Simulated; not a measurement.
# Collinear magnetic orders of EuAl2Ga2, part 2 of 2

Does EuAl2Ga2 prefer parallel or opposed moments?

Plane-wave spin-polarised DFT; first run at PBE with U = 6 eV on Eu f; each input names its own settings.

So far, largest site moment (μB): step 2 (run 1 (ferro +)) 6.93; step 3 (run 2 (antiferro q=(0,0,1/2) +−)) 6.92.

## Step 4: Start 3: antiferro q=(1/2,1/2,1/2) +−

Level of this step: PBE with U = 6 eV on Eu f; plane-wave spin-polarised DFT, collinear, PAW, self-consistent single point; PAW set soft_1.

A self-consistent run from these starting moments shows which magnetic state they lead to.

This order needs a doubled cell of 10 atoms.

This run holds the same structure in another cell (a 6.258 → 12.516 Å, b 6.258 → 10.961 Å, c 12.516 → 4.272 Å, α 140.1 → 90.0°, β 140.1 → 70.0°, γ 57.7 → 28.9°).

The input, input.yaml:

```yaml
crystal:
  lattice:
    - [-4.2723041484, 4.2723041484, 10.9612110356]
    - [0.0, 0.0, 10.9612110356]
    - [0.0, 4.2723041484, 0.0]
  atoms:
    - { symbol: Eu, position: [0.0, 0.0, 0.0], spin: 7.0 }
    - { symbol: Eu, position: [0.5, 0.0, 0.0], spin: -7.0 }
    - { symbol: Al, position: [0.0, 0.25, 0.5] }
    - { symbol: Al, position: [0.5, 0.25, 0.5] }
    - { symbol: Al, position: [0.5, 0.75, 0.5] }
    - { symbol: Al, position: [0.0, 0.75, 0.5] }
    - { symbol: Ga, position: [0.0, 0.61412168, 0.0] }
    - { symbol: Ga, position: [0.5, 0.61412168, 0.0] }
    - { symbol: Ga, position: [0.0, 0.38587832, 0.0] }
    - { symbol: Ga, position: [0.5, 0.38587832, 0.0] }
magnetization:
  spin_polarized: true
kpoints:
  mp_grid: { grid: [5, 10, 10] }
hamiltonian:
  xc: pbe
  hubbard:
    sites: [{ species: Eu, l: f, u_eff: 6.0 }]
    projectors: ortho-atomic
  pseudopotentials: { kind: paw, paw: { folder: soft_1 } }
scf:
  occupations: { method: fermi_dirac, width: 0.05 }
  lower_state_search: "off"
checkpoint:
  write: ground.run
  compress: false
  write_wavefunctions: false
  write_every: 100000
```

Run with:

```
dft run input.yaml --threads 4 --pin off --max-ram 8192MiB --backend cpu --events-out ev --progress --plain --runs-dir out
```

Numbers of over 12 decimals in the logs are rounded to 6 here.

The log of the run:

```text
[...]
Crystal: 10 atoms, lattice volume = 200.070 Å³
Basis set: ecut = 420 eV, 3901 PW (Γ)
Bands: 68, of which v1, the nominal top of the filled ones, is band 49 counted from 1 (48 counted from 0)
Symmetry: 16 space group operations
[...]
k-points: 63 of 500
[...]
Starting moments: Σ|m| = 14 μB on 2 of 10 sites
[...]
Free energy (F): -34819.373189 eV
[...]
Internal energy: -34819.346080 eV  (E = F + TS)
E sigma→0 (E₀):  -34819.359635 eV
Entropy (-TS):   -0.027109 eV (-2.711 meV/atom)
Fermi energy:    10.293899 eV
[...]
Occupation matrices written to <dir>
[key lines of the parts left out:]
SCF converged after 16 iterations
Magnetization: 0.0000 μB (49.0000 up, 49.0000 down)
```

Wall time 35 s (4 threads of Intel Xeon Platinum 8259CL at 2.50GHz (Skylake/Cascade Lake), shared host); peak memory 1.8 GiB; 2.3 min of CPU time.

Site moment by atom:

| atom | site moment (μB) |
| --- | --- |
| Eu1 | 6.93 |
| Eu2 | -6.93 |
| Al3 | 0.00 |
| Al4 | 0.00 |
| Al5 | 0.00 |
| Al6 | 0.00 |
| Ga7 | 0.01 |
| Ga8 | -0.01 |
| Ga9 | 0.01 |
| Ga10 | -0.01 |

The run ends antiferromagnetic, with moments up to 6.93 μB, 0.0940 meV an atom above the first run in free energy.

## Step 5: Order 4, typed as antiferro q=(0,1/2,0) +−

The cell is doubled to 10 atoms to hold this order.

This run holds the same structure in another cell (a 12.516 → 6.258 Å, b 10.961 → 12.516 Å, c 4.272 → 6.258 Å, α 90.0 → 140.1°, β 70.0 → 140.1°, γ 28.9 → 57.7°).

input.yaml, the sections that differ from step 4:

```yaml
crystal:
  lattice:
    - [-2.1361520742, 2.1361520742, 5.4806055178]
    - [4.2723041484, -4.2723041484, 10.9612110356]
    - [2.1361520742, 2.1361520742, -5.4806055178]
  atoms:
    - { symbol: Eu, position: [0.0, 0.0, 0.0], spin: 7.0 }
    - { symbol: Eu, position: [0.0, 0.5, 0.0], spin: -7.0 }
    - { symbol: Al, position: [0.75, 0.125, 0.5] }
    - { symbol: Al, position: [0.75, 0.625, 0.5] }
    - { symbol: Al, position: [0.25, 0.375, 0.5] }
    - { symbol: Al, position: [0.25, 0.875, 0.5] }
    - { symbol: Ga, position: [0.61412168, 0.30706084, 0.0] }
    - { symbol: Ga, position: [0.61412168, 0.80706084, 0.0] }
    - { symbol: Ga, position: [0.38587832, 0.19293916, 0.0] }
    - { symbol: Ga, position: [0.38587832, 0.69293916, 0.0] }
kpoints:
  mp_grid: { grid: [10, 5, 10] }
# magnetization, hamiltonian, scf, checkpoint: as in step 4
```

The log of the run:

```text
[...]
Crystal: 10 atoms, lattice volume = 200.070 Å³
Basis set: ecut = 420 eV, 3925 PW (Γ), FFT grids on a1+a3, a2+2a3, a3
Bands: 68, of which v1, the nominal top of the filled ones, is band 49 counted from 1 (48 counted from 0)
Symmetry: 4 space group operations
[...]
k-points: 141 of 500
[...]
Starting moments: Σ|m| = 14 μB on 2 of 10 sites
[...]
Free energy (F): -34819.368813 eV
[...]
Internal energy: -34819.344274 eV  (E = F + TS)
E sigma→0 (E₀):  -34819.356544 eV
Entropy (-TS):   -0.024539 eV (-2.454 meV/atom)
Fermi energy:    10.289973 eV
[...]
Occupation matrices written to <dir>
[key lines of the parts left out:]
SCF converged after 17 iterations
Magnetization: 0.0000 μB (49.0000 up, 49.0000 down)
```

Run time: 62 s. Hardware: 4 threads; peak memory 3 GiB; 4.1 min of CPU time.

The run ends antiferromagnetic, with moments up to 6.92 μB, 0.532 meV an atom above the first run in free energy.

## Step 6: The states side by side

Lowest of the starts tried; no proof of the ground state. Ranking, by row:

| typed order | final state | order kept | energy over the lowest (meV an atom) | energy (meV a magnetic atom) | largest moment (μB) | net moment (μB a cell) | atoms |
| --- | --- | --- | --- | --- | --- | --- | --- |
| ferro + | ferromagnetic | yes | 0 | 0 | 6.927 | 7.08 | 5 |
| antiferro q=(1/2,1/2,1/2) +- | antiferromagnetic | yes | 0.094 | 0.47 | 6.927 | 0 | 10 |
| antiferro q=(0,1/2,0) +- | antiferromagnetic | yes | 0.532 | 2.658 | 6.925 | 0 | 10 |
| antiferro q=(0,0,1/2) +- | antiferromagnetic | yes | 0.663 | 3.317 | 6.923 | 0 | 10 |

## Step 7: Against a Heisenberg model

Couplings from a run on the lowest state (constrained moments), for some of the shells:

| pair | distance (Å) | mean J (meV) | range within the shell (meV) |
| --- | --- | --- | --- |
| Eu–Eu | 4.27 | 0.523 | 0 |
| Eu–Eu | 6.04 | 0.158 | 0 |
| Eu–Eu | 6.26 | 0.121 | 0 |
| Eu–Eu | 8.54 | 0.0135 | 0 |
| Eu–Eu | 8.70 | 0.0338 | 0 |
| Eu–Eu | 9.55 | -0.0093 | 0 |
| Eu–Eu | 10.59 | -0.135 | 0 |

With E = −Σ J e·e over ordered pairs, summed pair by pair out to 10.96 Å, the orders cost (meV a magnetic atom):

| typed order | self-consistent | from the couplings |
| --- | --- | --- |
| ferro + | 0.0 | 0.0 |
| antiferro q=(1/2,1/2,1/2) +- | 0.5 | 0.9 |
| antiferro q=(0,1/2,0) +- | 2.7 | 3.7 |
| antiferro q=(0,0,1/2) +- | 3.3 | 4.5 |

## Step 8: What came out

| Item | Value |
| --- | --- |
| lowest state found | ferromagnetic (typed ferro +) |
| largest site moment in that state | 6.93 μB |
| net moment a cell in that state | 7.08 μB |
| next state | antiferromagnetic, 0.470 meV a magnetic atom higher |

What this shows: Of the runs that finished, the ferromagnetic state from the start «ferro +» lies lowest, with moments up to 6.93 μB, 0.47 meV a magnetic atom below the next, an antiferromagnetic state. The two lowest states lie so close that the mesh, the functional or spin–orbit coupling could swap them. The moments on Eu change by no more than 1 % between the orders, so they keep their size. A coupling run on the lowest state with moments reads a negative rotation (-0.61 meV a cell at q = (0.08, -0.08, 0.08) of its cell, a point of a coarse mesh), so another order, collinear or not, may lie lower; for orders in the ranking the self-consistent energies outweigh this reading. The couplings rank the orders as the self-consistent runs do; the largest miss is 1.14 meV, on an order at 3.32 meV. These are free energies at a smearing of 0.05 eV.

To bear in mind: Only free energies at a smearing of 0.05 eV are compared; with states at the Fermi level the differences shift at zero width. Only the starts of this study were tried; further patterns, canted and longer-period orders are not in the ranking. The cell is a computed entry of a database, at its computed volume; whether it is the phase that this substance takes at low temperature was not checked, so the results belong to this structure alone. The program's own search for lower states was off in the run that this rests on. The 4f shell is half filled, so it carries no orbital moment to first order.

[Logs and program files are shortened in this print: banners, set-up blocks, solver, clock and traceback lines can be left out without a mark of their own.]

[Logs are printed without paths, hosts, clocks, repeated set-up lines and the standing remarks that a program may print on its own settings, such as how far it seeks lower states.]

[Hosts, paths, dates, database ids (printed as entryN), source tags and the programs' standing remarks are cut or masked in the printed files.]

[Where a cell is said to come from a database of computed structures, the database is the Materials Project.]
